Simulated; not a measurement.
## GdNi2B2C: parallel and opposed starts

Wanted: the moments of GdNi2B2C and the energy of each order that was tried.

Method: PBEsol with U = 6 eV on Gd f; plane-wave spin-polarised DFT, collinear, default PAW files, self-consistent single point.

## (1) The starting structure

It takes space group I4/mmm (No. 139, tetragonal). The conventional cell has a = 3.585 Å, b = 3.585 Å, c = 10.292 Å, α = 90.00°, β = 90.00°, γ = 90.00°. Gd has 4 C at 2.54 Å and 8 B at 2.94 Å nearest. Ni has 4 B at 2.09 Å nearest. Nearest to B lie 1 C at 1.50 Å and 4 Ni at 2.09 Å and 4 Gd at 2.94 Å. Nearest to C lie 2 B at 1.50 Å and 4 Gd at 2.54 Å. Farther neighbours are not listed.

## (2) Order 1, typed as ferro +++

The first start has every moment pointing the same way.

Input file input.yaml:

```yaml
crystal:
  lattice:
    - [-1.792661, 1.792661, 5.146227]
    - [1.792661, -1.792661, 5.146227]
    - [1.792661, 1.792661, -5.146227]
  atoms:
    - { symbol: Gd, position: [0.0, 0.0, 0.0], spin: 7.0 }
    - { symbol: Ni, position: [0.75, 0.25, 0.5], spin: 1.0 }
    - { symbol: Ni, position: [0.25, 0.75, 0.5], spin: 1.0 }
    - { symbol: B, position: [0.354715, 0.354715, 0.0] }
    - { symbol: B, position: [0.645285, 0.645285, 0.0] }
    - { symbol: C, position: [0.5, 0.5, 0.0] }
magnetization:
  spin_polarized: true
kpoints:
  mp_grid: { grid: [14, 14, 14] }
hamiltonian:
  xc: pbesol
  hubbard:
    sites: [{ species: Gd, l: f, u_eff: 6.0 }]
    projectors: ortho-atomic
scf:
  occupations: { method: fermi_dirac, width: 0.1 }
  lower_state_search: "off"
checkpoint:
  write: ground.run
  compress: false
  write_wavefunctions: false
  write_every: 100000
```

Command:

```bash
> dft run input.yaml --threads 8 --pin off --max-ram 15360MiB --backend cpu --events-out ev --progress --plain --runs-dir out
```

Numbers of over 12 decimals in the logs are rounded to 6 here.

The log of the run:

```text
basis.fft_grid_basis auto: the FFT boxes are laid along the combinations [[1, 0, 1], [0, 1, 1], [0, 0, 1]] of the cell's own vectors, 3.585, 3.585 and 5.737 Å long. The dense box has 24×24×40 points. Along the cell's own vectors, as sized, it would have 40×40×40, 2.78 times as many. Of the 16 symmetry operations that the crystal satisfies within crystal.symmetry.tolerance (time reversal apart; of a slab, those that k [...]
Engine: dft, aarch64-unknown-linux-gnu
Pseudopotentials: kind: paw
Pseudopotential: Gd, paw, valence charge 18, recommended cutoff 420 eV (normal), Gd.paw
Pseudopotential: Ni, paw, valence charge 18, recommended cutoff 420 eV (normal), Ni.paw
Pseudopotential: B, paw, valence charge 3, recommended cutoff 420 eV (normal), B.paw
Pseudopotential: C, paw, valence charge 4, recommended cutoff 420 eV (normal), C.paw
Functional definition: PBEsol
  exchange = pbesol_x
  correlation = pbesol_c
Crystal: 6 atoms, lattice volume = 66.152 Å³
Basis set: ecut = 420 eV, 1281 PW (Γ), FFT grids on a1+a3, a2+a3, a3
Bands: 44, of which v1, the nominal top of the filled ones, is band 32 counted from 1 (31 counted from 0)
Symmetry: 16 space group operations
Space group: I4/mmm (ITA 139), of the structure as read, at distance tolerance 4.0e-5 Å
Magnetic group: BNS 139.531 (UNI 1191), of the structure as read, at distance tolerance 4.0e-5 Å
k-points: 244 of 2744
Non-local potential: Gd, projectors of the file, l = 0: 3, l = 1: 2, l = 2: 2, l = 3: 3
Non-local potential: Ni, projectors of the file, l = 0: 3, l = 1: 2, l = 2: 3, l = 3: 1
Non-local potential: B, projectors of the file, l = 0: 2, l = 1: 2, l = 2: 1
Non-local potential: C, projectors of the file, l = 0: 2, l = 1: 2, l = 2: 1
PAW form: soft (Blöchl's): semilocal exchange-correlation on the pseudo side does not see the compensation charge
PAW frozen core: Gd, regenerated for the run's functional, and the local potential with it (the file was generated under x = pbe(κ = 0.804, μ = 0.219515), c = pbe(β = 0.066725))
PAW frozen core: Ni, regenerated for the run's functional, and the local potential with it (the file was generated under x = pbe(κ = 0.804, μ = 0.219515), c = pbe(β = 0.066725))
PAW frozen core: B, regenerated for the run's functional, and the local potential with it (the file was generated under x = pbe(κ = 0.804, μ = 0.219515), c = pbe(β = 0.066725))
PAW frozen core: C, regenerated for the run's functional, and the local potential with it (the file was generated under x = pbe(κ = 0.804, μ = 0.219515), c = pbe(β = 0.066725))
PAW one-centre angular grid: Gd, 590 points (default); XC on 64 Gauss nodes
PAW one-centre angular grid: Ni, 590 points (default); XC on 64 Gauss nodes
PAW one-centre angular grid: B, 110 points (default); XC on 64 Gauss nodes
PAW one-centre angular grid: C, 110 points (default); XC on 64 Gauss nodes
Initial density: superposition of atomic densities (chi_scale 0.1, normalization cell, long waves kept (reshape's long-wave potential 0.02 eV rms))
Starting moments: Σ|m| = 9 μB on 3 of 6 sites
Initial wavefunctions: pseudopotential atomic-orbital guess
Functional: x = pbesol(κ = 0.804, μ = 0.123457), c = pbesol(β = 0.046)
SCF iter   1: F=—  HF=-21392.239350 eV  |F-HF|=—  |Δ(HF+E_count)|=         —  Δρ=2.24e-1 (↑2.24e-1 ↓2.16e-1)  dr2=2.78e1  dr2_m=2.25e1  M=8.138 μB ∫|m|=8.469 μB  β_m=0.30  ethr=3.10e-3  ⟨swp⟩=5.9  Hψ=77347  notcnv=0  defer=10
preconditioner: auto → Kerker (q_TF=auto, 2.713 Å⁻¹)  [metal: Δε(μ)=0.007 eV  Ē_g=10.189 eV  σ=0.100 eV  W_gap=0.02  n_scr=24 (ndim 8)  ℏωp=31.0 eV  f_vac=0.000  D(μ)=3.04/eV (n_scr^D=32)]
spin=Collinear: Kerker preconditioning applied to the charge; magnetization (m = ρ↑ − ρ↓) channel mixes plain (no charge-response kernel on spin).
SCF iter   2: F=—  HF=-21392.210806 eV  |F-HF|=—  |Δ(HF+E_count)|=   2.85e-2  Δρ=1.86e-1 (↑1.31e-1 ↓1.86e-1)  dr2=8.33e0  dr2_m=1.26e1  M=7.628 μB ∫|m|=7.803 μB  β_m=0.30  ethr=3.10e-3  ⟨swp⟩=3.3  Hψ=52064  notcnv=0  defer=664
SCF iter   3: F=—  HF=-21392.146451 eV  |F-HF|=—  |Δ(HF+E_count)|=   6.44e-2  Δρ=1.09e-1 (↑9.72e-2 ↓1.09e-1)  dr2=1.13e0  dr2_m=6.24e0  M=7.674 μB ∫|m|=7.894 μB  β_m=0.30  ethr=3.10e-3  ⟨swp⟩=3.0  Hψ=45394  notcnv=0  defer=1472
SCF iter   4: F=—  HF=-21392.449032 eV  |F-HF|=—  |Δ(HF+E_count)|=   3.03e-1  Δρ=7.84e-2 (↑7.21e-2 ↓7.84e-2)  dr2=1.27e-1  dr2_m=3.41e0  M=7.571 μB ∫|m|=7.778 μB  β_m=0.30  ethr=1.77e-3  ⟨swp⟩=2.6  Hψ=38209  notcnv=0  defer=1447
SCF iter   5: F=—  HF=-21392.674276 eV  |F-HF|=—  |Δ(HF+E_count)|=   2.25e-1  Δρ=5.88e-2 (↑5.16e-2 ↓5.88e-2)  dr2=1.72e-1  dr2_m=1.81e0  M=7.487 μB ∫|m|=7.682 μB  β_m=0.30  ethr=1.99e-4  ⟨swp⟩=2.2  Hψ=32528  notcnv=0  defer=1316
SCF iter   6: F=—  HF=-21392.772084 eV  |F-HF|=—  |Δ(HF+E_count)|=   9.78e-2  Δρ=4.00e-2 (↑4.00e-2 ↓3.95e-2)  dr2=3.75e-3  dr2_m=9.56e-1  M=7.439 μB ∫|m|=7.631 μB  β_m=0.30  ethr=1.99e-4  ⟨swp⟩=2.5  Hψ=29790  notcnv=0  defer=1317
SCF iter   7: F=—  HF=-21392.839722 eV  |F-HF|=—  |Δ(HF+E_count)|=   6.76e-2  Δρ=3.02e-2 (↑3.02e-2 ↓2.81e-2)  dr2=4.74e-3  dr2_m=5.14e-1  M=7.393 μB ∫|m|=7.576 μB  β_m=0.30  ethr=5.86e-6  ⟨swp⟩=2.0  Hψ=39136  notcnv=0  defer=1301
Mixer restart at iter 7: flushing history
spin-set hold released at iteration 7 (site moments contracting): the magnetisation degrees of freedom join the quasi-Newton model from the next iteration; the mixer history was flushed
SCF iter   8: F=—  HF=-21392.874722 eV  |F-HF|=—  |Δ(HF+E_count)|=   3.50e-2  Δρ=2.17e-2 (↑2.17e-2 ↓2.12e-2)  dr2=4.36e-4  dr2_m=2.79e-1  M=7.349 μB ∫|m|=7.524 μB  β_m=0.65  ethr=5.86e-6  ⟨swp⟩=2.0  Hψ=30015  notcnv=0  defer=1301
SCF iter   9: F=—  HF=-21392.938490 eV  |F-HF|=—  |Δ(HF+E_count)|=   6.38e-2  Δρ=1.39e-2 (↑1.39e-2 ↓7.10e-3)  dr2=2.07e-1  dr2_m=7.24e-3  M=7.213 μB ∫|m|=7.356 μB  β_m=0.51  ethr=6.82e-7  ⟨swp⟩=4.0  Hψ=57632  notcnv=0  defer=1301
SCF iter  10: F=—  HF=-21392.918788 eV  |F-HF|=—  |Δ(HF+E_count)|=   1.97e-2  Δρ=5.24e-3 (↑2.16e-3 ↓5.24e-3)  dr2=5.16e-3  dr2_m=8.17e-3  M=7.202 μB ∫|m|=7.340 μB  β_m=0.76  ethr=6.82e-7  ⟨swp⟩=3.5  Hψ=54545  notcnv=0  defer=1285
SCF iter  11: F=—  HF=-21392.920065 eV  |F-HF|=—  |Δ(HF+E_count)|=   1.28e-3  Δρ=2.07e-3 (↑1.01e-3 ↓2.07e-3)  dr2=6.21e-4  dr2_m=1.42e-3  M=7.163 μB ∫|m|=7.285 μB  β_m=0.88  ethr=6.82e-7  ⟨swp⟩=2.4  Hψ=35474  notcnv=0  defer=1201
SCF iter  12: F=—  HF=-21392.920398 eV  |F-HF|=—  |Δ(HF+E_count)|=   3.32e-4  Δρ=2.06e-4 (↑1.69e-4 ↓2.06e-4)  dr2=1.19e-5  dr2_m=1.82e-5  M=7.137 μB ∫|m|=7.247 μB  β_m=0.74  ethr=6.82e-7  ⟨swp⟩=2.1  Hψ=29738  notcnv=0  defer=1201
SCF iter  13: F=—  HF=-21392.920388 eV  |F-HF|=—  |Δ(HF+E_count)|=   9.41e-6  Δρ=1.09e-4 (↑1.09e-4 ↓4.38e-5)  dr2=9.34e-6  dr2_m=1.48e-6  M=7.135 μB ∫|m|=7.245 μB  β_m=0.87  ethr=1.86e-8  ⟨swp⟩=2.5  Hψ=35369  notcnv=0  defer=1201
SCF iter  14: F=—  HF=-21392.920391 eV  |F-HF|=—  |Δ(HF+E_count)|=   2.91e-6  Δρ=8.66e-5 (↑8.66e-5 ↓8.15e-5)  dr2=1.43e-5  dr2_m=4.72e-8  M=7.134 μB ∫|m|=7.244 μB  β_m=0.80  ethr=1.46e-8  ⟨swp⟩=1.8  Hψ=26651  notcnv=0  defer=1201
SCF iter  15: F=—  HF=-21392.920390 eV  |F-HF|=—  |Δ(HF+E_count)|=   1.28e-6  Δρ=8.29e-6 (↑8.29e-6 ↓7.28e-6)  dr2=1.01e-7  dr2_m=2.78e-9  M=7.134 μB ∫|m|=7.244 μB  β_m=0.90  ethr=1.56e-10  ⟨swp⟩=3.0  Hψ=72058  notcnv=0
SCF iter  16: F=-21392.920390 eV  HF=-21392.920390 eV  |F-HF|=1.08e-9  |Δ(HF+E_count)|=   6.50e-9  Δρ=1.02e-6 (↑1.02e-6 ↓9.52e-7)  dr2=2.25e-9  dr2_m=2.42e-10  M=7.134 μB ∫|m|=7.244 μB  ethr=1.56e-10  ⟨swp⟩=2.6  Hψ=40071  notcnv=0
SCF 1 converged in 16 iterations: F = -21392.920390 eV  dr2 = 2.25e-9
  greatest PAW one-centre occupation: 1.001 electrons in one spin orbital (limit 2), on the Ni atom at site 2 (counted from 0), in its partial waves of l = 1
SCF converged after 16 iterations
Magnetization: 7.1342 μB (35.5671 up, 28.4329 down)
Absolute magnetization: 7.2449 μB (∫|ρ↑−ρ↓|, with the PAW one-centre terms)
Spin contamination: 0.0953 ħ² per cell (⟨S²⟩ above its minimum at these occupations)
Per-site moments (μB) at R_I (Å): [(6.946636, 1.045772), (0.018944, 0.862828), (0.018944, 0.862828), (-0.00273366, 0.616827), (-0.00273366, 0.616827), (-0.022744, 0.616827)]
Free energy (F): -21392.920390 eV
Harris-Foulkes:  -21392.920390 eV  (|F-HF|=1.08e-9)
Internal energy: -21392.835406 eV  (E = F + TS)
E sigma→0 (E₀):  -21392.877898 eV
Entropy (-TS):   -0.084983 eV (-14.164 meV/atom)
Fermi energy:    15.432992 eV
--- Per-component energies (eV) ---
  E_band       = -590.649128
  E_kinetic    = 1161.883270
  E_local      = -10498.857389  (includes V_loc(G=0)·N_el)
  E_nonlocal   = 1606.483799
  E_hartree    = 4465.797296
  E_xc         = -516.480952
  E_vxc        = -612.108469  (∫ρ·V_xc dr)
  E_hubbard    = 0.154228  (on-site DFT+U / exact-exchange correction)
  E_vhub       = -20.792552  (the Hubbard potential's part of the band-sum identity)
  E_paw        = -9778.671991  (= ΣΔE_a)
  E_vpaw       = -1158.852189  (= ΣTr[D̂ρ^β])
  E_aug_tail   = 0.000984  (compensation charges beyond the density's cutoff)
  E_ewald      = -7834.250923
  E_core_change = 1.106271  (= ΣΔE_core)
  E_smearing   = -0.084983  (= −TS)
  E_closure    = -0.000000  (closes the sum)
  Σ components = -21392.920390   (vs F -21392.920390, Δ=0.00e0)
Occupation matrices written to <dir>
```

Run time: 14 s. Hardware: 8 threads of Arm Neoverse V2, shared host; peak memory 1.4 GiB; 1.7 min of CPU time.

Site moment by atom:

| atom | site moment (μB) |
| --- | --- |
| Gd1 | 6.95 |
| Ni2 | 0.02 |
| Ni3 | 0.02 |
| B4 | 0.00 |
| B5 | 0.00 |
| C6 | -0.02 |

The run ends ferromagnetic, with moments up to 6.95 μB; some typed moments fell under 0.15 μB.

## (3) Start 2: ferri ++−

Opposed moments come next; the k mesh has the same density, so that energies compare.

input.yaml: that of step 2 with these lines changed.

```diff
@@ -8,3 +8,3 @@
     - { symbol: Ni, position: [0.75, 0.25, 0.5], spin: 1.0 }
-    - { symbol: Ni, position: [0.25, 0.75, 0.5], spin: 1.0 }
+    - { symbol: Ni, position: [0.25, 0.75, 0.5], spin: -1.0 }
     - { symbol: B, position: [0.354715, 0.354715, 0.0] }
```

The log of the run:

```text
[...]
Crystal: 6 atoms, lattice volume = 66.152 Å³
Basis set: ecut = 420 eV, 1281 PW (Γ), FFT grids on a1+a3, a2+a3, a3
Bands: 44, of which v1, the nominal top of the filled ones, is band 32 counted from 1 (31 counted from 0)
Symmetry: 8 space group operations
[...]
k-points: 244 of 2744 (time reversal used)
[...]
Starting moments: Σ|m| = 9 μB on 3 of 6 sites
[...]
SCF iter   1: F=—  HF=-21392.332880 eV  |F-HF|=—  |Δ(HF+E_count)|=         —  Δρ=2.31e-1 (↑2.07e-1 ↓2.31e-1)  dr2=2.82e1  dr2_m=2.22e1  M=7.409 μB ∫|m|=8.622 μB  β_m=0.30  ethr=3.10e-3  ⟨swp⟩=5.9  Hψ=77557  notcnv=0  defer=67
[...]
SCF iter  20: F=-21392.920390 eV  HF=-21392.920390 eV  |F-HF|=3.44e-8  |Δ(HF+E_count)|=   1.24e-8  Δρ=4.56e-6 (↑4.56e-6 ↓3.67e-6)  dr2=4.00e-8  dr2_m=2.23e-10  M=7.134 μB ∫|m|=7.244 μB  ethr=6.35e-11  ⟨swp⟩=2.7  Hψ=40763  notcnv=0
SCF 1 converged in 20 iterations: F = -21392.920390 eV  dr2 = 4.00e-8
[...]
SCF converged after 20 iterations
an eigenvalue changed by more than its tolerance at an iteration that met the thresholds in force, so the SCF went on 2 times, its first undamped step at iteration 17: the last check found none over its tolerance
Magnetization: 7.1342 μB (35.5671 up, 28.4329 down)
Absolute magnetization: 7.2448 μB (∫|ρ↑−ρ↓|, with the PAW one-centre terms)
[...]
Per-site moments (μB) at R_I (Å): [(6.946635, 1.045772), (0.018911, 0.862828), (0.018912, 0.862828), (-0.00273382, 0.616827), (-0.00273382, 0.616827), (-0.022744, 0.616827)]
Free energy (F): -21392.920390 eV
[...]
Internal energy: -21392.835407 eV  (E = F + TS)
E sigma→0 (E₀):  -21392.877898 eV
Entropy (-TS):   -0.084983 eV (-14.164 meV/atom)
Fermi energy:    15.432966 eV
[...]
Occupation matrices written to <dir>
```

The job ended after 32 s (8 threads; peak memory 1.4 GiB; 4.1 min of CPU time).

Site moment by atom:

| atom | site moment (μB) |
| --- | --- |
| Gd1 | 6.95 |
| Ni2 | 0.02 |
| Ni3 | 0.02 |
| B4 | 0.00 |
| B5 | 0.00 |
| C6 | -0.02 |

The run ends ferromagnetic, with moments up to 6.95 μB; some typed moments fell under 0.15 μB.

## (4) Run 3 (antiferro q=(0,0,1/2) +−+−+−)

Wavevectors q are in fractions of the reciprocal vectors of the first cell as typed.

This order needs a doubled cell of 12 atoms.

input.yaml, the sections that differ from step 3:

```yaml
crystal:
  lattice:
    - [-1.792661, 1.792661, 5.146227]
    - [1.792661, -1.792661, 5.146227]
    - [3.585322, 3.585322, -10.292454]
  atoms:
    - { symbol: Gd, position: [0.0, 0.0, 0.0], spin: 7.0 }
    - { symbol: Gd, position: [0.0, 0.0, 0.5], spin: -7.0 }
    - { symbol: Ni, position: [0.75, 0.25, 0.25], spin: 1.0 }
    - { symbol: Ni, position: [0.75, 0.25, 0.75], spin: -1.0 }
    - { symbol: Ni, position: [0.25, 0.75, 0.25], spin: 1.0 }
    - { symbol: Ni, position: [0.25, 0.75, 0.75], spin: -1.0 }
    - { symbol: B, position: [0.354715, 0.354715, 0.0] }
    - { symbol: B, position: [0.354715, 0.354715, 0.5] }
    - { symbol: B, position: [0.645285, 0.645285, 0.0] }
    - { symbol: B, position: [0.645285, 0.645285, 0.5] }
    - { symbol: C, position: [0.5, 0.5, 0.0] }
    - { symbol: C, position: [0.5, 0.5, 0.5] }
kpoints:
  mp_grid: { grid: [14, 14, 7] }
# magnetization, hamiltonian, scf, checkpoint: as in step 3
```

The log of the run:

```text
[...]
Crystal: 12 atoms, lattice volume = 132.305 Å³
Basis set: ecut = 420 eV, 2581 PW (Γ), FFT grids on a1+a2+a3, a2, −a1+a2
Bands: 88, of which v1, the nominal top of the filled ones, is band 64 counted from 1 (63 counted from 0)
Symmetry: 4 space group operations
[...]
k-points: 228 of 1372 (time reversal used)
[...]
Free energy (F): -42785.835858 eV
[...]
Internal energy: -42785.665641 eV  (E = F + TS)
E sigma→0 (E₀):  -42785.750749 eV
Entropy (-TS):   -0.170217 eV (-14.185 meV/atom)
Fermi energy:    15.429774 eV
[...]
Occupation matrices written to <dir>
[key lines of the parts left out:]
SCF converged after 16 iterations
Magnetization: 0.0000 μB (64.0000 up, 64.0000 down)
```

Elapsed: 68 s, on 8 threads; peak memory 3.8 GiB; 8.9 min of CPU time.

Site moment by atom:

| atom | site moment (μB) |
| --- | --- |
| Gd1 | 6.94 |
| Gd2 | -6.94 |
| Ni3 | 0.00 |
| Ni4 | 0.00 |
| Ni5 | 0.00 |
| Ni6 | 0.00 |
| B7 | 0.00 |
| B8 | 0.00 |
| B9 | 0.00 |
| B10 | 0.00 |
| C11 | 0.00 |
| C12 | 0.00 |

The run ends antiferromagnetic, with moments up to 6.94 μB; some typed moments fell under 0.15 μB, 0.410 meV an atom above the first run in free energy.

## (5) Order 4, typed as antiferro q=(1/2,1/2,1/2) +−+−+−

A self-consistent run from these starting moments shows which magnetic state they lead to.

This order needs a doubled cell of 12 atoms.

This run holds the same structure in another cell (a 5.737 → 11.474 Å, b 5.737 → 10.292 Å, c 11.474 → 3.585 Å, α 143.6 → 90.0°, β 143.6 → 71.8°, γ 52.5 → 26.2°).

input.yaml, the sections that differ from step 4:

```yaml
crystal:
  lattice:
    - [-3.585322, 3.585322, 10.292454]
    - [0.0, 0.0, 10.292454]
    - [0.0, 3.585322, 0.0]
  atoms:
    - { symbol: Gd, position: [0.0, 0.0, 0.0], spin: 7.0 }
    - { symbol: Gd, position: [0.5, 0.0, 0.0], spin: -7.0 }
    - { symbol: Ni, position: [0.0, 0.25, 0.5], spin: 1.0 }
    - { symbol: Ni, position: [0.5, 0.25, 0.5], spin: -1.0 }
    - { symbol: Ni, position: [0.5, 0.75, 0.5], spin: 1.0 }
    - { symbol: Ni, position: [0.0, 0.75, 0.5], spin: -1.0 }
    - { symbol: B, position: [0.0, 0.354715, 0.0] }
    - { symbol: B, position: [0.5, 0.354715, 0.0] }
    - { symbol: B, position: [0.0, 0.645285, 0.0] }
    - { symbol: B, position: [0.5, 0.645285, 0.0] }
    - { symbol: C, position: [0.0, 0.5, 0.0] }
    - { symbol: C, position: [0.5, 0.5, 0.0] }
kpoints:
  mp_grid: { grid: [7, 14, 14] }
# magnetization, hamiltonian, scf, checkpoint: as in step 4
```

The log of the run:

```text
[...]
Crystal: 12 atoms, lattice volume = 132.305 Å³
Basis set: ecut = 420 eV, 2551 PW (Γ), FFT grids on a1−a2−a3, a2, a3
Bands: 88, of which v1, the nominal top of the filled ones, is band 64 counted from 1 (63 counted from 0)
Symmetry: 8 space group operations
[...]
k-points: 144 of 1372 (time reversal used)
[...]
Free energy (F): -42785.842175 eV
[...]
Internal energy: -42785.672332 eV  (E = F + TS)
E sigma→0 (E₀):  -42785.757254 eV
Entropy (-TS):   -0.169843 eV (-14.154 meV/atom)
Fermi energy:    15.428730 eV
[...]
Occupation matrices written to <dir>
[key lines of the parts left out:]
SCF converged after 16 iterations
Magnetization: 0.0000 μB (64.0000 up, 64.0000 down)
```

Elapsed: 43 s, on 8 threads; peak memory 2.7 GiB.

The run ends antiferromagnetic, with moments up to 6.95 μB; some typed moments fell under 0.15 μB, 0.116 meV an atom below the first run in free energy.

(Continued in part 2 of 2.)

[Logs and program files are shortened in this print: banners, set-up blocks, solver, clock and traceback lines can be left out without a mark of their own.]

[Logs are printed without paths, hosts, clocks, repeated set-up lines and the standing remarks that a program may print on its own settings, such as how far it seeks lower states.]

[Hosts, paths, dates, database ids (printed as entryN), source tags and the programs' standing remarks are cut or masked in the printed files.]

[Where a cell is said to come from a database of computed structures, the database is the Materials Project.]
